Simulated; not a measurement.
# Hf_Si in SiO2 (P3_121), charge 0, part 2 of 2

Wanted: the geometry of Hf_Si at charge 0 in SiO2 (P3_121), and the states that it brings. We take a cell of 72 host atoms with 1 Si taken out and 1 Hf put in.

Plane-wave PAW DFT, r2SCAN; relaxation and single points of a defect supercell.

So far: Starting point; Relaxing the atoms, r2SCAN.

## 3. Single point on the relaxed structure

Level of this step: plane-wave PAW DFT, r2SCAN; single point of a neutral defect supercell on the structure relaxed with r2SCAN; PAW set soft_1.

The relaxed structure is kept and the sampling changed to a 2×2×2 shifted mesh. This run also reports how far each state near the gap is spread.

The sampling is now a 2×2×2 shifted mesh.

File q0.point/input.yaml:

```yaml
crystal:
  checkpoint: "../q0.relax.run"
  host: checkpoint
basis:
  ecutwfc: 500
  xc_grid: 2
hamiltonian:
  xc: r2scan
  pseudopotentials: { kind: paw, paw: { folder: soft_1 } }
kpoints:
  mp_grid: { grid: [2, 2, 2], shift: [0.5, 0.5, 0.5] }
scf:
  occupations: { method: fermi_dirac, width: 0.01 }
  max_iter: 80
output:
  forces: true
  eigenvalues: true
  charged_corrections:
    epsilon: [2.49, 2.49, 2.52]
    static_epsilon: [4.64, 4.64, 4.86]
    defect_position: [0.265514, 0.265514, 0.5]
  eigenstates: { localisation: true }
  populations: true
  band_densities: [{ bands: [v1, v1] }, { bands: [c1, c1] }]
  write_density: true
  write_potential: true
  volumetric_format: npy
checkpoint:
  read: "../q0.relax.run"
  write: "../q0.point.run"
  compress: false
  write_wavefunctions: false
  write_every: 100000
```

Run with:

```
$ dft run input.yaml --threads 4 --pin off --max-ram 15073MiB --backend cpu --events-out ev --progress --plain --runs-dir out
```

Numbers of over 12 decimals in the logs are rounded to 6 here.

Log:

```text
[...]
crystal.checkpoint: the structure is that of <dir>, a `relax` run, at its step 6: its result, under r2scan at a charge of 0 e; 72 atoms read, 0 with a starting moment; crystal.structure_sha256 for this input is
[...]
Crystal: 72 atoms, lattice volume = 908.797 Å³
Basis set: ecut = 500 eV, 23025 PW (Γ), exchange–correlation on 144×144×160 points (8 copies of the dense FFT grid, shifted against one another)
Bands: 275, of which v1, the nominal top of the filled ones, is band 203 counted from 1 (202 counted from 0)
Symmetry: 1 space group operations
[...]
k-points: 4 of 8 (time reversal used)
[...]
Stability of the state it starts from, as read at its close in the unpolarized treatment: not read negative (Ritz values of 1 − χ₀K, real part plus size of imaginary part, from 0.98 to 1.4, by its mixing steps under no symmetry)
[...]
SCF iter   4: F=-57817.817262 eV  HF=-57817.817262 eV  |F-HF|=8.02e-9  |Δ(HF+E_count)|=   2.08e-8  Δρ=2.04e-6  dr2=3.77e-8  dr2_τ=2.13e-9  ethr=2.46e-11  ⟨swp⟩=11.0  Hψ=8659  notcnv=0
SCF 1 converged in 4 iterations: F = -57817.817262 eV  dr2 = 3.77e-8
[...]
SCF converged after 4 iterations
Free energy (F): -57817.817262 eV
[...]
Internal energy: -57817.817262 eV  (E = F + TS)
E sigma→0 (E₀):  -57817.817262 eV
Fermi energy:    5.814047 eV
[...]
--- Forces (eV/Å), atoms counted from 1 ---
  atom   1  Si     0.00125410    -0.00144236     0.00142503
  atom   2  Si    -0.00490114    -0.00557710    -0.01023982
  [... 1 atom left out ...]
  atom   4  O      0.00711478    -0.00503689     0.00801696
  [... 4 atoms left out ...]
  atom   9  O      0.00506402     0.00052354    -0.00213222
  atom  10  Hf    -0.00729403    -0.01782104    -0.00024383
  [... 1 atom left out ...]
  atom  12  Si     0.00199722    -0.00461396     0.00196350
  [... 1 atom left out ...]
  atom  14  O     -0.00418600     0.00289460     0.00610451
  [... 1 atom left out ...]
  atom  16  O     -0.00881593     0.00692679    -0.00927014
  [... 13 atoms left out ...]
  atom  30  Si     0.00107485     0.00168089     0.01055552
  [... 1 atom left out ...]
  atom  32  O     -0.00274623     0.00241202     0.00514111
  [... 5 atoms left out ...]
  atom  38  Si    -0.00130147    -0.00191617    -0.00903423
  [... 34 atoms left out ...]
  max |Σ_I F_I| component: 1.00e-3 eV/Å
--- Band table (eV) ---
[...]
[... further k-points left out ...]
--- Löwdin populations: 72 sites ---
  site symbol       q [e]
     0     Si      2.1979
     1     Si      2.2281
  [... 1 atom left out ...]
     3      O      6.7336
  [... 4 atoms left out ...]
     8      O      6.7339
     9     Hf     24.3780
  [... 1 atom left out ...]
    11     Si      2.2281
  [... 1 atom left out ...]
    13      O      6.7339
  [... 1 atom left out ...]
    15      O      6.7338
  [... 13 atoms left out ...]
    29     Si      2.2279
  [... 1 atom left out ...]
    31      O      6.7951
  [... 5 atoms left out ...]
    37     Si      2.2278
  [... 34 atoms left out ...]
  spilling = 0.012678 (of n_electrons = 406.000000)
--- Band densities, each state counted as filled ---
  window                                       electrons  max residual (eV)  cut levels
  bands: [v1, v1]                               2.000000            7.6e-10           0
  bands: [c1, c1]                               2.000000             7.5e-5           0
```

Elapsed: 2 min, on 4 threads of Arm Neoverse V1, shared host; peak memory 5.7 GiB.

Under r2SCAN at a 2×2×2 shifted mesh the largest force component on this structure is 0.02 eV/Å.

From eigenstates.tsv, first k-point; energies on the run's zero. The participation number counts the atoms that a state is spread over, of 72; bands count from 0.

```
spin  band  energy (eV)  occupation  participation  largest share on  share
both   197        2.208        2.00           35.6                O5   0.05
both   198        2.229        2.00           41.6                O4   0.05
both   199        2.257        2.00           38.9               O32   0.05
both   200        2.281        2.00           36.5               O63   0.07
both   201        2.299        2.00           36.0                O9   0.06
both   202        2.314        2.00           28.7                O9   0.09
both   203        9.701        0.00           39.8              Hf10   0.10
both   204        9.898        0.00            3.5              Hf10   0.51
both   205        9.962        0.00            2.7              Hf10   0.59
both   206       10.397        0.00           31.7              Hf10   0.12
both   207       10.423        0.00           27.8              Hf10   0.14
```

Under r2SCAN at the first k-point of a 2×2×2 shifted mesh, the highest filled state is spread over 29 of 72 atoms, and the lowest empty one, 7.39 eV above it, is spread over 40 of 72 atoms.

Valence electrons by atom (Löwdin), nearest atoms first, with the excess over far atoms of the same element, which can also hold differences between inequivalent host sites (the log counts sites from 0):

```
atom  distance from the centre (Å)  electrons  excess
Hf10                          0.18     24.378       -
  O4                          1.83      6.734  -0.057
 O16                          1.83      6.734  -0.057
  O9                          2.02      6.734  -0.057
 O14                          2.03      6.734  -0.057
 Si2                          3.15      2.228   0.028
Si12                          3.15      2.228   0.028
Si38                          3.29      2.228   0.028
```

Smooth density of the highest filled band in the ac plane at fractional y = 0.266, through the centre, with atoms of Si and O and Hf within 0.45 Å of it.

Values in units of 1e-2 Å⁻³, 13 rows by 16 columns, each cell a mean:
```
0.1 0.1 0.4 0.1 0.0 0.3 2.0 1.2 0.1 0.1 0.5 0.3 0.0 0.2 2.0 2.1
0.0 0.1 1.6 1.9 0.2 0.2 1.1 0.3 0.0 0.2 2.0 1.3 0.1 0.1 0.6 0.2
0.0 0.0 0.3 0.3 0.0 0.0 0.0 0.0 0.0 0.0 0.2 0.2 0.0 0.0 0.0 0.0
0.2 0.1 0.0 0.0 0.1 0.0 0.0 0.0 0.1 0.1 0.0 0.0 0.0 0.0 0.0 0.1
0.1 0.1 0.0 0.1 0.2 0.1 0.0 0.0 0.1 0.0 0.0 0.0 0.0 0.0 0.0 0.0
0.0 0.0 0.0 0.0 0.1 0.1 0.1 0.2 0.1 0.0 0.0 0.0 0.0 0.0 0.1 0.1
0.4 0.0 0.1 0.1 0.5 0.2 1.1 5.6 1.4 0.1 0.0 0.0 0.0 0.1 1.1 3.3
0.2 0.1 0.6 0.3 0.1 0.1 0.9 4.6 0.8 0.0 0.2 0.5 0.1 0.3 1.7 1.8
0.0 0.2 1.7 1.6 0.2 0.0 0.1 0.2 0.0 0.0 0.4 1.2 0.3 0.0 0.2 0.1
0.2 0.1 0.2 0.2 0.0 0.0 0.0 0.0 0.1 0.3 0.1 0.1 0.0 0.0 0.0 0.0
0.3 0.2 0.0 0.0 0.1 0.1 0.0 0.1 0.8 1.1 0.2 0.0 0.0 0.0 0.0 0.0
0.0 0.0 0.0 0.0 0.1 0.1 0.0 0.0 0.1 0.1 0.0 0.0 0.1 0.0 0.0 0.0
0.0 0.0 0.0 0.0 0.0 0.0 0.1 0.2 0.0 0.0 0.0 0.0 0.0 0.0 0.2 0.3
```
Columns run along a (9.8 Å), rows up along c (10.8 Å). Atoms in or near the plane, at fractional coordinates: Si at (0.27, 0.00), Si at (0.00, 0.32), O at (0.48, 0.44), Hf at (0.28, 0.50), Si at (0.01, 0.83), O at (0.14, 0.89), O at (0.43, 0.94), Si at (0.77, 0.00), Si at (0.52, 0.33), O at (0.94, 0.44), Si at (0.78, 0.50), Si at (0.50, 0.83), O at (0.93, 0.94).

Smooth density of the lowest empty band in the ac plane at fractional y = 0.266, through the centre, with atoms of Si and O and Hf within 0.45 Å of it.

Ten steps, logarithmic in the rise over the least value, from '_' (0.02 × 1e-2 Å⁻³) to '@' (4.54 × 1e-2 Å⁻³), each cell a mean:
```
__::::....::::::::__--**++::..::::::......::::__--****--
__::....====....::__++####--..--::..----__..::__==####==
..--..--****--__::....====..::--::--**++....::....====..
::--::..----__..----::----------::..--::__..::--::::::::
::--==--::..::--========++==::::--::....::------========
..::--====----============::__..::------------========--
__..::--======--========--__....__::----------------::..
....::------::::--==++++==..____..::----------------::..
----====--::::::::==****++==--::::------::::::::--------
====++++==::++**==**####**++==----------::..::----------
==++****++--##@@**%%@@%%**==--------====--::--==----::--
--++**######**%%##%%%%##==::....::--======------::..::..
..==++**##%%**%%@@##====##%%++....::::--------::::**##++
..--==========##@@##==++##%%++..______....::--::--##%%**
..::..--**++--==++==::..::::......__--==--__--::..----::
::::..--++==....::----====++==--::....--..__::--------::
::..........::----====++++++--::----::....::--========--
____::::------============--..__::------------========::
____..----====--========--..__..__::----------------::..
____::--------::::------::..______..::--------------::..
::::--------::....::------::....::::----::::::--------::
------==----::..::------------------------::------------
----========--::--====--::::------======------==--::::::
::------======------::..____::------====--::::--::______
```
Columns run along a (9.8 Å), rows up along c (10.8 Å). Atoms in or near the plane, at fractional coordinates: Si at (0.27, 0.00), Si at (0.00, 0.32), O at (0.48, 0.44), Hf at (0.28, 0.50), Si at (0.01, 0.83), O at (0.14, 0.89), O at (0.43, 0.94), Si at (0.77, 0.00), Si at (0.52, 0.33), O at (0.94, 0.44), Si at (0.78, 0.50), Si at (0.50, 0.83), O at (0.93, 0.94).

Valence density in the ac plane at fractional y = 0.266, through the centre, with atoms of Si and O and Hf within 0.45 Å of it. It is the smooth field of the valence electrons, not physical close to the nuclei.

Values in e/Å³, 13 rows by 16 columns, each cell a mean:
```
 0  0  1  1  0  1  4  3  0  0  1  1  0  1  4  3
 0  1  2  2  0  0  1  1  0  1  2  1  0  0  1  1
 0  0  0  0  0  0  0  0  0  0  0  0  0  0  0  0
 1  0  0  0  0  0  0  0  1  0  0  0  0  0  0  0
 0  0  0  0  0  0  0  0  0  0  0  0  0  0  0  0
 0  0  0  1  5  2  0  0  0  0  0  0  0  0  0  0
 0  0  0  5 27  7  1  2  0  0  0  0  0  1  2  2
 1  0  1  1  2  1  1  3  1  0  1  1  0  1  3  3
 0  1  1  1  0  0  0  0  0  0  1  1  0  0  0  0
 1  0  0  0  0  0  0  0  1  1  0  0  0  0  0  0
 0  0  0  0  0  0  0  0  1  0  0  0  0  0  0  0
 0  0  0  0  0  0  0  0  0  0  0  0  0  0  0  0
 0  0  0  0  0  0  0  0  0  0  0  0  0  0  1  0
```
Columns run along a (9.8 Å), rows up along c (10.8 Å). Atoms in or near the plane, at fractional coordinates: Si at (0.27, 0.00), Si at (0.00, 0.32), O at (0.48, 0.44), Hf at (0.28, 0.50), Si at (0.01, 0.83), O at (0.14, 0.89), O at (0.43, 0.94), Si at (0.77, 0.00), Si at (0.52, 0.33), O at (0.94, 0.44), Si at (0.78, 0.50), Si at (0.50, 0.83), O at (0.93, 0.94).

## 4. What came out

| Quantity | Value |
| --- | --- |
| charge | 0 |
| total moment | none, the run has no spin polarisation |
| energy gained in the first finished relaxation of this state as set up | 13.69 eV, from the randomly displaced start |
| largest displacement from the ideal sites | 0.43 Å |
| neighbours of Hf10 | O 1.92, O 1.92, O 1.93, O 1.93, Si 3.24, Si 3.24, Si 3.24, Si 3.25 Å |
| move of Hf10 off its site | 0.18 Å |
| highest filled state at the first k-point | spread over 29 of 72 atoms |
| lowest empty state at the first k-point | 7.39 eV above it, spread over 40 of 72 atoms |

At charge 0 the cell relaxes by 13.69 eV from its start (a figure that depends in part on that start) in its first finished relaxation; after the last one (r2SCAN) atoms stand up to 0.43 Å from the ideal sites; at the first k-point the highest filled state is spread over 29 of 72 atoms and the lowest empty one lies 7.39 eV above it. The energy fell by 13.688 eV from the randomly displaced start; against the sites as typed, O14 ends farthest off, by 0.43 Å, once the mean shift is taken out. Limits: r2SCAN makes the gap too small and tends to spread out bound carriers; spin–orbit coupling, which can matter with heavy atoms, is left out.

[Logs are printed without paths, hosts, clocks, repeated set-up lines and the standing remarks that a program may print on its own settings, such as how far it seeks lower states.]

[Hosts, paths, dates, database ids (printed as entryN), source tags and the programs' standing remarks are cut or masked in the printed files.]

[A defect's name tells the site on which it was built; relaxed atoms can leave that site.]

[For some hosts the program warned that the k-mesh of the response run may be too coarse for force constants and the static dielectric constant; such warnings are not shown here.]
